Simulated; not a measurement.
# GaNi (Pm-3m): phonon inputs changed

Which inputs matter for the phonons of GaNi (Pm-3m), and which break the run?

Program: an electronic-structure code. Level of theory: DFT PBEsol, scalar-relativistic, plane waves, PAW. Results are calculated unless marked as measured.

Most raw output is cut from this account.

The database entry behind the starting cell differs from later determinations by our own check (about 0.2 % long), so it need not match the best structure at ambient conditions.

### Step 1. The starting structure

Symmetry: Pm-3m, No. 221, cubic system. The conventional cell has a = 2.873 Å, b = 2.873 Å, c = 2.873 Å, α = 90.00°, β = 90.00°, γ = 90.00°. Ga has 8 Ni at 2.49 Å nearest. Ni has 8 Ga at 2.49 Å nearest. Farther neighbours are not listed.

### Step 2. Modes at Γ

The cell comes from relaxations at this level that are not shown. The zone centre comes first: it holds the modes that light can see, as far as symmetry allows. No field response is asked, since the mesh shows no gap.

The input, input.yaml:

```yaml
crystal:
  lattice:
    - [2.8728911496, 0.0, 0.0]
    - [0.0, 2.8728911496, 0.0]
    - [0.0, 0.0, 2.8728911496]
  atoms:
    - { symbol: Ga, position: [0.0, 0.0, 0.0] }
    - { symbol: Ni, position: [0.5, 0.5, 0.5] }
kpoints:
  mp_grid: { grid: [16, 16, 16] }
hamiltonian:
  xc: pbesol
scf:
  occupations: { method: methfessel_paxton, width: 0.15 }
output:
  eigenvalues: true
phonons:
  method: dfpt
```

The run is started by

```sh
$ dft run input.yaml --threads 4 --pin off --max-ram 7168MiB --backend cpu --events-out ev --progress --plain --runs-dir out
```

Wall time 26 s (4 threads of Arm Neoverse N1, shared host); peak memory 0.88 GiB; 92 s of CPU time.

This run has no spin polarisation, although Ni can carry a moment.

This step gave:

```yaml
volume_per_atom: 11.86 Å³
gap_on_the_k_mesh: 0 eV
sum_rule_residual_before_enforcement: 1.13e-4 eV/Å²
point_group: m-3m
highest_optical_mode_at_the_zone_centre_no_lo_to_term: 212.5 cm⁻¹
lowest_optical_zone_centre_mode: 212.5 cm⁻¹
```

Patterns of degenerate modes are one choice out of their space. Modes at Γ, with each element's share of the kinetic energy:

```csv
mode,frequency (cm⁻¹),symmetry,Ga %,Ni %
1,0.0,acoustic,54,46
2,0.0,acoustic,54,46
3,0.0,acoustic,54,46
4,212.5,T1u,46,54
5,212.5,T1u,46,54
6,212.5,T1u,46,54
```

Displacements in mode 6 (212.5 cm⁻¹), the largest set to 1:
```
Ga1  0.00  0.00 -0.84
Ni2  0.00  0.00  1.00
```

Before it was imposed, the acoustic sum rule was missed by 1.1e-4 eV/Å². Small misses are needed for a sound result but don't prove that mesh and cutoff are converged. The lowest optical mode is real, 212 cm⁻¹.

### Step 3. Response at finite wavevector

Stability and thermal properties need the whole zone. Linear response on a 4×4×4 q mesh gives force constants as far as a supercell of that size would.

input.yaml: that of step 2 with these lines changed.

```diff
@@ -18 +18,8 @@
   method: dfpt
+  qmesh: [4, 4, 4]
+  temperatures: { t_max: 1000, t_step: 50 }
+  qpath:
+    path:
+      - [[0.0, 0.0, 0.0], [0.0, 0.5, 0.0], [0.5, 0.5, 0.0], [0.0, 0.0, 0.0], [0.5, 0.5, 0.5], [0.0, 0.5, 0.0]]
+      - [[0.5, 0.5, 0.5], [0.5, 0.5, 0.0]]
+    npoints: 10
```

It took 15 min on 4 threads; peak memory 3.1 GiB.

This step gave:

```
sum-rule residual before enforcement                    : 1.11e-4 eV/Å²
lowest frequency on the path                            : 0 cm⁻¹
highest frequency on the path or at a solved wavevector : 248.8 cm⁻¹
mean frequency                                          : 156.5 cm⁻¹
Debye temperature (second moment)                       : 310 K
logarithmic mean frequency                              : 144 cm⁻¹
lowest mode on the q mesh (acoustic modes at Γ apart)   : 37.22 cm⁻¹
zero-point energy per atom                              : 29.11 meV
heat capacity at 300 K                                  : 23.67 J/(mol atoms K)
vibrational entropy at 300 K                            : 34.83 J/(mol atoms K)
```

Frequencies (cm⁻¹) solved at each irreducible wavevector; negative means imaginary. Frequencies by wavevector, by row:

```csv
q in reciprocal lattice units,star,mode 1,mode 2,mode 3,mode 4,mode 5,mode 6
0 0 0,1,0,0,0,212.5,212.5,212.5
0 0 0.25,6,84.1,84.1,122.3,192.2,192.2,219
0 0 -0.5,3,132.4,132.4,152.8,152.8,188.7,223.1
0 0.25 0.25,12,37.2,112.3,147,178.9,195.8,230.1
0 0.25 -0.5,12,89.1,114.7,148.9,150.6,226,237.4
0 -0.5 -0.5,3,77,77,148.5,164.8,248.8,248.8
0.25 0.25 0.25,8,76.3,76.3,137.9,209.8,209.8,211.9
0.25 0.25 -0.5,12,102.1,103.8,111.3,178.2,221.1,236.5
0.25 -0.5 -0.5,6,101.5,101.5,135.5,175.7,231.3,231.3
-0.5 -0.5 -0.5,1,144.1,144.1,144.1,199.7,199.7,199.7
```

Symmetry leaves 10 wavevectors to solve. The lowest mode among them, the acoustic zeros apart, lies at q = (0, 0.25, 0.25) and is real, 37.2 cm⁻¹.

### Step 4. Test: field response on

The change under test: field response on. The response to a static field needs a gap. Against the base run the input also has no q mesh and a cap on SCF iterations.

input.yaml, the sections that differ from step 3:

```yaml
scf:
  occupations: { method: methfessel_paxton, width: 0.15 }
  max_iter: 100
phonons:
  method: dfpt
  dielectric: true
  rigid_motions: translations
# crystal, kpoints, hamiltonian, output: as in step 3
```

It took 0.15 s on 4 threads; peak memory 0.18 GiB.

The input was rejected at the start.

The program's message: “Error: inconsistent input (total_charge, phonons.dielectric): the neutral cell has an odd electron count (31.000), which no filling of whole bands holds here — the response to a homogeneous field is a …”

The fault put into the input: a field response asked of a metal.

### Step 5. Test: Methfessel-Paxton smearing 0.05 eV

The change under test: Methfessel-Paxton smearing 0.05 eV. Smearing changes how the states near the Fermi level or the gap screen a displacement. Against the base run the input also has a 2×2×2 q mesh.

input.yaml, the sections that differ from step 4:

```yaml
scf:
  occupations: { method: methfessel_paxton, width: 0.05 }
phonons:
  method: dfpt
  qmesh: [2, 2, 2]
  temperatures: { t_max: 1000, t_step: 50 }
  qpath:
    path:
      - [[0.0, 0.0, 0.0], [0.0, 0.5, 0.0], [0.5, 0.5, 0.0], [0.0, 0.0, 0.0], [0.5, 0.5, 0.5], [0.0, 0.5, 0.0]]
      - [[0.5, 0.5, 0.5], [0.5, 0.5, 0.0]]
    npoints: 10
# crystal, kpoints, hamiltonian, output: as in step 4
```

Run time: 2 min. Hardware: 4 threads; peak memory 1.3 GiB.

The run was cut off at the time limit after its SCF cycle had converged; no result of it is taken.

The program's message: “Warning: RAYON”

### Step 6. Test: Gaussian smearing 0.01 eV

The change under test: Gaussian smearing 0.01 eV. Smearing changes how the states near the Fermi level or the gap screen a displacement. Against the base run the input also has a 2×2×2 q mesh.

input.yaml: that of step 5 with these lines changed.

```diff
@@ -13,3 +13,3 @@
 scf:
-  occupations: { method: methfessel_paxton, width: 0.05 }
+  occupations: { method: gaussian, width: 0.01 }
 output:
```

The job ended after 2 min (4 threads; peak memory 1.2 GiB).

The run was cut off at the time limit after its SCF cycle had converged; no result of it is taken.

The program's message: “Warning: RAYON”

### Step 7. Test: response accuracy high

The change under test: response accuracy high. The key sets when the response loops end. Against the base run the input also has a 2×2×2 q mesh.

input.yaml: that of step 6 with these lines changed.

```diff
@@ -13,3 +13,3 @@
 scf:
-  occupations: { method: gaussian, width: 0.01 }
+  occupations: { method: methfessel_paxton, width: 0.15 }
 output:
@@ -25 +25,2 @@
     npoints: 10
+  response_accuracy: high
```

It took 2 min on 4 threads; peak memory 0.78 GiB.

The run was cut off at the time limit after its SCF cycle had converged; no result of it is taken.

The program's message: “Warning: RAYON”

### Step 8. Outcome

```yaml
highest_optical_mode_at_the_zone_centre_no_lo_to_term_base: 212 cm⁻¹
lowest_optical_zone_centre_mode_base: 212 cm⁻¹
```

What this shows: With field response on the run was refused at the start: a field response asked of a metal. With Methfessel-Paxton smearing 0.05 eV the run was stopped at its time limit after 117 s, which says nothing on the setting. With Gaussian smearing 0.01 eV the run was stopped at its time limit after 118 s, which says nothing on the setting. With response accuracy high the run was stopped at its time limit after 118 s, which says nothing on the setting. With no gap, or one that is small against the smearing, the frequencies hang on the k mesh and the smearing, most of all near Kohn anomalies. The phonon runs are without spin polarisation, although the cell has an odd electron count. These are harmonic frequencies at zero temperature: anharmonic shifts, linewidths and thermal expansion are left out.

[Logs are printed without paths, hosts, clocks, repeated set-up lines and the standing remarks that a program may print on its own settings, such as how far it seeks lower states.]

[Hosts, paths, dates, database ids (printed as entryN), source tags and the programs' standing remarks are cut or masked in the printed files.]
